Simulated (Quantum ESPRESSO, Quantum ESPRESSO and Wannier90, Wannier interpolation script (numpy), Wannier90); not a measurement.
# MnRh: Hall response under strain

How sensitive is the Hall response of MnRh to the lattice?

Calculated with Quantum ESPRESSO and Wannier90; PBE, plane waves, spinors with spin–orbit coupling; Wannier interpolation.

**1. The structure**

Symmetry: Pm-3m, No. 221, cubic system. Conventional cell: a = 3.044 Å, b = 3.044 Å, c = 3.044 Å, α = 90.00°, β = 90.00°, γ = 90.00°. Mn has 8 Rh at 2.64 Å nearest. Nearest to Rh lie 8 Mn at 2.64 Å. Farther neighbours are not listed.

Coordinates:

```cif
data_structure
_symmetry_space_group_name_H-M 'Pm-3m'
_symmetry_Int_Tables_number 221
_cell_length_a 3.0440
_cell_length_b 3.0440
_cell_length_c 3.0440
_cell_angle_alpha 90.000
_cell_angle_beta 90.000
_cell_angle_gamma 90.000
_cell_volume 28.21
loop_
_atom_site_label
_atom_site_type_symbol
_atom_site_symmetry_multiplicity
_atom_site_Wyckoff_symbol
_atom_site_fract_x
_atom_site_fract_y
_atom_site_fract_z
_atom_site_occupancy
Mn1 Mn 1 a 0.00000 0.00000 0.00000 1
Rh1 Rh 1 b 0.50000 0.50000 0.50000 1
```

The cell is taken from the Crystallography Open Database. 

**2. Self-consistent run, Quantum ESPRESSO**

Anomalous and spin Hall currents need spin–orbit coupling here, so the states are spinors from the start. The run fixes the density and the energy scale for the windows of the Wannier step. With the coupling on, the direction of the moments lowers the symmetry and decides which components may be finite.

Starting order: parallel moments, majority spin along (0.00, 0.00, 1.00).

File scf.in:

```
&control
  calculation = 'scf', prefix = 'w', outdir = './tmp', pseudo_dir = './pseudo'
/
&system
  ibrav = 0, nat = 2, ntyp = 2
  ecutwfc = 82
  occupations = 'smearing', smearing = 'fd', degauss = 0.003675
  nbnd = 55
  noncolin = .true., lspinorb = .true.
  starting_magnetization(1) = 0.350, angle1(1) = 0.0000, angle2(1) = 0.0000
/
&electrons
  conv_thr = 1e-09, mixing_beta = 0.4, mixing_mode = 'plain', electron_maxstep = 100
/
CELL_PARAMETERS angstrom
 3.04400000 0.00000000 0.00000000
 0.00000000 3.04400000 0.00000000
 0.00000000 0.00000000 3.04400000
ATOMIC_SPECIES
 Mn 1.0 Mn.upf
 Rh 1.0 Rh.upf
ATOMIC_POSITIONS crystal
 Mn 0.00000000 0.00000000 0.00000000
 Rh 0.50000000 0.50000000 0.50000000
K_POINTS automatic
 7 7 7 0 0 0
```

Command:

```console
OMP_NUM_THREADS=1 mpirun -n 4 pw.x -nk 4 -in scf.in > scf.out
```

The log of the run:

```text
[excerpt: banner, timings and solver notes left out]
Program PWSCF v.7.5 starts
     bravais-lattice index     =            0
     lattice parameter (alat)  =       5.7523  a.u.
     unit-cell volume          =     190.3402 (a.u.)^3
     number of atoms/cell      =            2
     number of atomic types    =            2
     number of electrons       =        32.00
     number of Kohn-Sham states=           55
[...]
Called by *egterg:
     Called by h_psi:
                                        0.00s GPU  (     446 calls)
     General routines
     Parallel routines
=------------------------------------------------------------------------------=
   JOB DONE.
=------------------------------------------------------------------------------=
=------------------------------------------------------------------------------=
   JOB DONE.
=------------------------------------------------------------------------------=
[key lines of the parts left out:]
total magnetization       =     0.00     0.00     4.07 Bohr mag/cell
!    total energy              =    -452.40064789 Ry
the Fermi energy is    18.3906 ev
convergence has been achieved in  12 iterations
```

It took 57 s on 4 MPI ranks of Arm Neoverse V1, shared host.

Read from the output:

```yaml
fermi_energy: 18.39 eV
magnetization: 0, 0, 4.07 μB
absolute_magnetization: 4.15 μB
```

The run ends ferromagnetic, in the typed pattern.

**3. States on the Wannier mesh**

This interface needs every point of a uniform mesh, without symmetry, and many empty states for the outer window.

File nscf.in:

```
&control
  calculation = 'nscf', prefix = 'w', outdir = './tmp', pseudo_dir = './pseudo', verbosity = 'low'
/
&system
  ibrav = 0, nat = 2, ntyp = 2
  ecutwfc = 82
  occupations = 'smearing', smearing = 'fd', degauss = 0.003675
  nbnd = 90
  noncolin = .true., lspinorb = .true.
  starting_magnetization(1) = 0.350, angle1(1) = 0.0000, angle2(1) = 0.0000
  nosym = .true., noinv = .true.
/
&electrons
  conv_thr = 1e-09, mixing_beta = 0.4, mixing_mode = 'plain', electron_maxstep = 100, diago_full_acc = .true.
/
CELL_PARAMETERS angstrom
 3.04400000 0.00000000 0.00000000
 0.00000000 3.04400000 0.00000000
 0.00000000 0.00000000 3.04400000
ATOMIC_SPECIES
 Mn 1.0 Mn.upf
 Rh 1.0 Rh.upf
ATOMIC_POSITIONS crystal
 Mn 0.00000000 0.00000000 0.00000000
 Rh 0.50000000 0.50000000 0.50000000
K_POINTS crystal
125
 0.0000000000 0.0000000000 0.0000000000 0.00800000
 0.0000000000 0.0000000000 0.2000000000 0.00800000
 0.0000000000 0.0000000000 0.4000000000 0.00800000
 ... (the rest of the uniform mesh)
```

Command:

```console
OMP_NUM_THREADS=1 mpirun -n 4 pw.x -nk 4 -in nscf.in > nscf.out
```

The log of the run:

```text
[excerpt: banner, timings and solver notes left out]
[banner, memory and clock lines left out]
     bravais-lattice index     =            0
     lattice parameter (alat)  =       5.7523  a.u.
     unit-cell volume          =     190.3402 (a.u.)^3
     number of atoms/cell      =            2
     number of atomic types    =            2
     number of electrons       =        32.00
     number of Kohn-Sham states=           90
     kinetic-energy cutoff     =      82.0000  Ry
     charge density cutoff     =     328.0000  Ry
[...]
new r_m :   0.3572 (alat units)  2.0549 (a.u.) for type    2
     The potential is recalculated from file :
     ./tmp/w.save/charge-density
     Starting wfcs are   40 randomized atomic wfcs +   50 random wfcs
     Band Structure Calculation
     End of band structure calculation
     Number of k-points >= 100: set verbosity='high' to print the bands.
     the Fermi energy is    18.3672 ev
     (compare with:    18.3906 eV, computed in scf)
     XML data file, pseudopotentials, collected wavefunctions
                                        0.00s GPU  (    1244 calls)
                                        0.00s GPU  (    1244 calls)
```

The job ended after 3.5 min (4 MPI ranks).

**4. The interface to Wannier90**

Overlaps between neighbouring points give spreads and the position operator; the spin matrices serve the spin current.

File pw2wan.in:

```
&inputpp
  outdir = './tmp', prefix = 'w', seedname = 'w'
  write_mmn = .true., write_amn = .true., write_spn = .true., spn_formatted = .true.
/
```

Command:

```console
OMP_NUM_THREADS=1 mpirun -n 4 pw2wannier90.x -in pw2wan.in > pw2wannier90.out
```

The log of the run:

```text
[excerpt: banner, timings and solver notes left out]
[banner, memory and clock lines left out]
     Reading nscf_save data
     ./tmp/w.save/
     IMPORTANT: XC functional enforced from input :
     Exchange-correlation= PBE
                           (   1   4   3   4   0   0   0)
     Any further DFT definition will be discarded
     Please, verify this is what you really want
     Reading collected, re-writing distributed wavefunctions
      Spin CASE ( non-collinear )
  Wannier mode is: standalone
  -----------------
  *** Reading nnkp
  -----------------
[...]
0.000000    0.000000    0.000000  1  1  1    1.000000
[... cut ...]
  *** Compute  A projections
  Number of local k points =      125
  AMN calculated
  ---------------
  *** Compute  M
  ---------------
  Number of local k points =      125
  MMN calculated
  ------------------
  *** Compute  Spin
  ------------------
  Number of local k points =      125
  SPIN calculated
  *** Orbital terms are not computed
  *** SHC terms are not computed
  ----------------
  *** Write bands
  ----------------
  *** Plot info is not printed
  *** Parity info is not printed
  ------------
  *** Stop pp
  ------------
     Internal routines:
     Internal routines:
```

Elapsed: 46 s, on 4 MPI ranks; 3.1 min of CPU time.

**5. Wannier90**

The subspace is chosen for smoothness across the zone with the frozen states kept; with no localisation steps the functions are the projections of the trial orbitals on that subspace.

File w.win:

```
num_wann = 36
num_bands = 74
exclude_bands = 1-16
dis_win_max = 64.64
dis_froz_max = 21.39
dis_num_iter = 100
dis_conv_tol = 1e-7
dis_mix_ratio = 0.8
num_iter = 0
conv_tol = 1e-6
conv_window = 4
num_print_cycles = 50
guiding_centres = true
spinors = true
spn_formatted = true
write_u_matrices = true
begin projections
f=0.000000,0.000000,0.000000:s;p;d
f=0.500000,0.500000,0.500000:s;p;d
end projections
begin unit_cell_cart
ang
 3.04400000 0.00000000 0.00000000
 0.00000000 3.04400000 0.00000000
 0.00000000 0.00000000 3.04400000
end unit_cell_cart
begin atoms_frac
Mn 0.00000000 0.00000000 0.00000000
Rh 0.50000000 0.50000000 0.50000000
end atoms_frac
mp_grid = 5 5 5
begin kpoints
 0.0000000000 0.0000000000 0.0000000000
 0.0000000000 0.0000000000 0.2000000000
 0.0000000000 0.0000000000 0.4000000000
 ... (the rest of the uniform mesh)
end kpoints
```

Command:

```console
OMP_NUM_THREADS=1 mpirun -n 4 wannier90.x w > wannier90.out
```

The log of the run:

```text
[excerpt: banners, tables of k-points and intermediate centres left out]
                                    SYSTEM
                                    ------
                              Lattice Vectors (Ang)
                    a_1     3.044000   0.000000   0.000000
                    a_2     0.000000   3.044000   0.000000
                    a_3     0.000000   0.000000   3.044000
                   Unit Cell Volume:      28.20551  (Ang^3)
                        Reciprocal-Space Vectors (Ang^-1)
                    b_1     2.064121   0.000000   0.000000
[...]
 All done: wannier90 exiting
```

Read from the output:

```
gauge-invariant spread : 24.24 Å²
diagonal spread        : 2.08e-5 Å²
off-diagonal spread    : 18.39 Å²
total spread           : 42.63 Å²
```

**6. Interpolation on dense meshes**

Now the model is summed over the zone. Several meshes show the convergence; the finer ones use the symmetry of the state to skip equivalent points.

A script takes Wannier90's subspace and gauge as they are, with no iterations of its own, and reads the exact spin matrices. Pairs of states closer than 0.02 eV are damped in the spin and orbital sums (the key broadening serves the optics alone). Meshes are rounded to multiples of the Wannier mesh, and the results are averaged over the point group, which imposes its zeros and equalities. The key l_leaves_out drops the listed p shells from the orbital operator. Vectors are given as (σ_yz, σ_zx, σ_xy). The axis is that of the majority spin, which the programs print as a positive magnetization (up less down electrons); the magnetic moment of electrons points against their spin, so papers that count along it give the other sign.

File berry.in:

```
seed = w
model = wannier90
reduce_mesh = true
fermi_energy = 18.39061
temperature = 300
threads = 4
electrons = 16
moments = -0.000 0.000 3.522  -0.000 0.000 0.464
meshes = 25 25 25  55 55 55  85 85 85
outer_window = 10.47 64.64
frozen_window = 10.47 21.39
l_leaves_out = 2 5  # p shells of the metals
broadening = 0.2
plane = -0.5 -0.0 -0.5  1 0 0  0 0 1
plane_points = 61
node_window = 0.2
node_mesh = 14
```

Command:

```console
python berry.py berry.in
```

The log of the run:

```text
Wannier interpolation of Berry-phase quantities

 bands 74, functions 36, k-points 125 (5 5 5), neighbours 6
 states in the outer window: 68 to 73; frozen: 20 to 23
 subspace: Omega_I = 24.2379 A^2 [...]; least singular value of the projections 1.69e-01; [...]; share on the trial orbitals 0.9896
 total spread 42.6261 A^2
   n      centre (A)                     spread (A^2)
   1    0.0000    0.0000    0.0000     1.7111
   2    0.0000    0.0000    0.0000     1.7601
   3    0.0000    0.0000    0.0000     1.6731
   4    0.0000    0.0000    0.0000     1.7420
   5    0.0000    0.0000    0.0000     1.6731
   6    0.0000    0.0000    0.0000     1.7420
[...]
sums are averaged over 16 operations of the point group (8 with time reversal)
 Fermi level of the model for 16 electrons at 300 K: 18.4538 eV (+63 meV from the typed one)
 model ready after 10 s

 anomalous Hall conductivity at the Fermi level (S/cm)
   mesh            T = 0: yz          zx          xy    |  T: yz          zx          xy       seconds   points summed
   25   25   25          0.0         0.0      -822.3  |         0.0         0.0      -487.9      12.4     15625
   55   55   55          0.0         0.0      -625.6  |         0.0         0.0      -629.2      12.3     15750
   85   85   85          0.0         0.0      -602.4  |         0.0         0.0      -612.4      38.5     50625
 mesh 25 25 25: spin Hall z:xy x:yz y:zx     321.8     518.5     463.4; orbital    1982.4    1935.7    1941.6; Nernst   0.000   0.000   2.773
 mesh 55 55 55: spin Hall z:xy x:yz y:zx     362.7     602.1     546.1; orbital    1978.6    1893.3    1897.8; Nernst   0.000   0.000  -0.272
 mesh 85 85 85: spin Hall z:xy x:yz y:zx     353.4     560.7     536.4; orbital    1995.7    1943.9    1930.5; Nernst   0.000   0.000   0.359
 largest part removed by the averaging on the shifted mesh 25 25 25 (noise of model and mesh): ahc 41, shc 112, ohc 52

 at the Fermi level, T = 300 K: states below 16.000, density of states 1.589 /eV a cell
 anomalous Nernst conductivity yz zx xy (A/(m K)):     0.000     0.000     0.359
 plasma energies xx yy zz (eV):    5.621    5.621    5.593
 spin moment of the model (muB):    0.000    0.000    4.110
 orbital moment about the atoms (muB):   0.0000   0.0000   0.0362
 spin Hall conductivity ((hbar/e) S/cm); rows current, columns field
   x         0.0        0.0        0.0
             0.0        0.0      560.7
             0.0     -536.4        0.0
   y         0.0        0.0     -560.7
             0.0        0.0        0.0
           536.4        0.0        0.0
   z         0.0      353.4        0.0
          -353.4        0.0        0.0
             0.0        0.0        0.0
 orbital (atom-centred) Hall conductivity ((hbar/e) S/cm); rows current, columns field
   x         0.0        0.0        0.0
             0.0        0.0     1943.9
             0.0    -1930.5        0.0
   y         0.0        0.0    -1943.9
             0.0        0.0        0.0
          1930.5        0.0        0.0
   z         0.0     1995.7        0.0
         -1995.7        0.0        0.0
             0.0        0.0        0.0
[...]
curvature map on 61 x 61 points: largest |Omega| x y z (A^2)    17621.7        0.0     7145.0

 touching points of neighbouring bands within 0.2 eV: 17 found (25 s; the search isn't exhaustive)
    k (fractional)              lower band  E-EF (eV)  Chern number
   0.3724   0.0000   0.4351       14      -0.198       -1
   0.0000   0.3724   0.4351       14      -0.198       -1
  -0.1637   0.1637   0.3720       16      -0.166 line or unresolved
   0.1637  -0.1637   0.3720       16      -0.166 line or unresolved
   0.4431   0.3786   0.0000       14      -0.078 line or unresolved
   0.3786   0.4431   0.0000       14      -0.078 line or unresolved
  -0.1637  -0.1637  -0.3720       16      -0.166 line or unresolved
  -0.1637  -0.1637   0.3720       16      -0.166 line or unresolved
   0.1637   0.1637  -0.3720       16      -0.166 line or unresolved
   0.1637  -0.1637  -0.3720       16      -0.166 line or unresolved
  -0.1637   0.1637  -0.3720       16      -0.166 line or unresolved
   0.5000  -0.0303  -0.4779       13       0.180       -1
  -0.0303   0.5000  -0.4779       13       0.180       -1
   0.4446   0.3017   0.0000       15      -0.083 line or unresolved
   0.3017   0.4446   0.0000       15      -0.083 line or unresolved
   0.4621  -0.2386   0.0000       16       0.046 line or unresolved
  -0.2386   0.4621   0.0000       16       0.046 line or unresolved

 done after 107 s
```

Run time: 1.8 min. Hardware: 4 threads; peak memory 0.6 GiB; 5.2 min of CPU time.

The model could not be held against a path, so its sums are not taken as properties.

This step gave:

```yaml
least_singular_value_of_the_projections: 0.1695
```

**7. The state with spin–orbit coupling, Quantum ESPRESSO**

The cell is changed (volume strain +0.060, counted from the unstrained cell), and the chain is run anew.

Starting order: parallel moments, majority spin along (0.00, 0.00, 1.00).

The cell differs from the one that the last finished run ended in (a 3.044 → 3.104 Å, b 3.044 → 3.104 Å, c 3.044 → 3.104 Å).

Changes to scf.in since step 2:

```diff
@@ -15,5 +15,5 @@
 CELL_PARAMETERS angstrom
- 3.04400000 0.00000000 0.00000000
- 0.00000000 3.04400000 0.00000000
- 0.00000000 0.00000000 3.04400000
+ 3.10370143 0.00000000 0.00000000
+ 0.00000000 3.10370143 0.00000000
+ 0.00000000 0.00000000 3.10370143
 ATOMIC_SPECIES
```

Command:

```console
OMP_NUM_THREADS=1 mpirun -n 4 pw.x -nk 4 -in scf.in > scf.out
```

The log of the run:

```text
[excerpt: banner, timings and solver notes left out]
[banner, memory and clock lines left out]
     bravais-lattice index     =            0
     lattice parameter (alat)  =       5.8651  a.u.
     unit-cell volume          =     201.7606 (a.u.)^3
     number of atoms/cell      =            2
     number of atomic types    =            2
     number of electrons       =        32.00
[...]
xc contribution           =     -74.44947137 Ry
     ewald contribution        =    -318.38224531 Ry
     total magnetization       =    -0.00     0.00     4.11 Bohr mag/cell
     absolute magnetization    =     4.21 Bohr mag/cell
     convergence has been achieved in  13 iterations
     XML data file, charge density, pseudopotentials, collected wavefunctions
                                        0.00s GPU  (     496 calls)
                                        0.00s GPU  (     496 calls)
[key lines of the parts left out:]
!    total energy              =    -452.39637030 Ry
the Fermi energy is    17.0528 ev
```

Run time: 62 s. Hardware: 4 MPI ranks; 4.1 min of CPU time.

This step gave:

| Property | Result |
| --- | --- |
| Fermi energy | 17.05 eV |
| magnetization | 0, 0, 4.11 μB |
| absolute magnetization | 4.21 μB |

The run ends ferromagnetic, in the typed pattern.

**8. Wannier90**

Wannier90 is run for this member, with no localisation steps.

Changes to w.win since step 5:

```diff
@@ -3,4 +3,4 @@
 exclude_bands = 1-16
-dis_win_max = 64.64
-dis_froz_max = 21.39
+dis_win_max = 61.76
+dis_froz_max = 20.05
 dis_num_iter = 100
@@ -22,5 +22,5 @@
 ang
- 3.04400000 0.00000000 0.00000000
- 0.00000000 3.04400000 0.00000000
- 0.00000000 0.00000000 3.04400000
+ 3.10370143 0.00000000 0.00000000
+ 0.00000000 3.10370143 0.00000000
+ 0.00000000 0.00000000 3.10370143
 end unit_cell_cart
```

Command:

```console
OMP_NUM_THREADS=1 mpirun -n 4 wannier90.x w > wannier90.out
```

The log of the run:

```text
[excerpt: banners, tables of k-points and intermediate centres left out]
                                    SYSTEM
                                    ------
                              Lattice Vectors (Ang)
                    a_1     3.103701   0.000000   0.000000
                    a_2     0.000000   3.103701   0.000000
                    a_3     0.000000   0.000000   3.103701
                   Unit Cell Volume:      29.89784  (Ang^3)
                        Reciprocal-Space Vectors (Ang^-1)
                    b_1     2.024417   0.000000   0.000000
[...]
 All done: wannier90 exiting
```

Hardware: 4 MPI ranks.

Read from the output:

- gauge-invariant spread: 24.63 Å²
- diagonal spread: 1.79e-5 Å²
- off-diagonal spread: 18.60 Å²
- total spread: 43.24 Å²

[end of part 1 of 2]

[Logs and program files are shortened in this print: banners, set-up blocks, solver, clock and traceback lines can be left out without a mark of their own.]

[Logs are printed without paths, hosts, clocks, repeated set-up lines and the standing remarks that a program may print on its own settings, such as how far it seeks lower states.]

[Hosts, paths, dates, database ids (printed as entryN), source tags and the programs' standing remarks are cut or masked in the printed files.]

[Where a cell is said to come from a database of computed structures, the database is the Materials Project.]

[Lattice constants of own cells that a recipe calls measured were typed without a cited source.]
